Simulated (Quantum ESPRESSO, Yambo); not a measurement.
Related calculations, starting from SiO2 (Quartz).

```
Si O
1.0
     4.91580    0.00000    0.00000
    -2.45790    4.25721    0.00000
     0.00000    0.00000    5.40910
Si O
3 6
Cartesian
  2.6068 0.0000 1.8030
  -1.3034 2.2576 3.6061
  1.1545 1.9996 0.0000
  -0.2994 1.7633 4.7654
  1.0805 3.1163 1.1594
  -0.7811 3.6348 2.9624
  1.6768 0.6224 0.6437
  2.1585 2.4939 4.2497
  3.5384 1.1409 2.4467
```

The cell and positions come from the Crystallography Open Database and are kept as given unless a step says otherwise.

G0W0 on LDA (3×3×2 mesh, Godby-Needs plasmon pole) with the screening cutoff raised and the other setting held. Program: Yambo 5.3.0.

| run | 1000 × cutoff^(−3/2) (eV^(−3/2)) | G0W0 gap (eV) |
| --- | --- | --- |
| 143 bands, screening to 258.5 eV | 0.2406 | 8.750 |
| 143 bands, screening to 163.3 eV | 0.4792 | 8.745 |
| 143 bands, screening to 81.6 eV | 1.357 | 8.682 |
| 143 bands, screening to 54.4 eV | 2.492 | 8.666 |

Fit the values against 1000 × cutoff^(−3/2) by a straight line and predict the withheld run, 143 bands, screening to 204.1 eV (1000 × cutoff^(−3/2) = 0.343). How good is the prediction?

Least squares: the means are x = 1.142 and y = 8.710 eV; Σ(x − x̄)(y − ȳ) = -0.1244 and Σ(x − x̄)² = 3.121, so the slope is -0.03985.

G0W0: 8.756 −0.0399 x eV, with an r.m.s. residual of 0.012 eV. It predicts 8.742 eV; the run gave 8.748 eV, a miss of +0.006 eV, 7 % of the range of the series. The prediction is good.

An intercept here is a limit in this one setting alone. Bands and cutoff are coupled, so one setting never gives the basis limit.

Limits: not at the basis limit; coarse k mesh.

Measured cost of this study's runs, whether or not they are used above (LDA, SiO2, 9 atoms, cutoff 72 Ry), on shared hosts:

| program | run | k-mesh | bands | hardware | wall time |
| --- | --- | --- | --- | --- | --- |
| Quantum ESPRESSO's pw.x | SCF | 6×6×4 | – | 4 MPI ranks of Arm Neoverse V1 | 92 s |
| Quantum ESPRESSO's pw.x | states at fixed density | 3×3×2 | 496 | 4 MPI ranks of Arm Neoverse V1 | 2.6 min |

Each time is that of one step. Some steps read the files of earlier runs, which need not all be listed here.

[Paths, hosts, dates, memory and timing lines, banners, echoed tables and standing remarks are left out of the program output.]

[Logs are printed without paths, hosts, clocks, repeated set-up lines and the standing remarks that a program may print on its own settings, such as how far it seeks lower states.]

[Runs of the session that timed out or met a known fault of the program may be left out.]

[Hosts, paths, dates, database ids (printed as entryN), source tags and the programs' standing remarks are cut or masked in the printed files.]

[This study's Quantum ESPRESSO runs used version 7.5.]
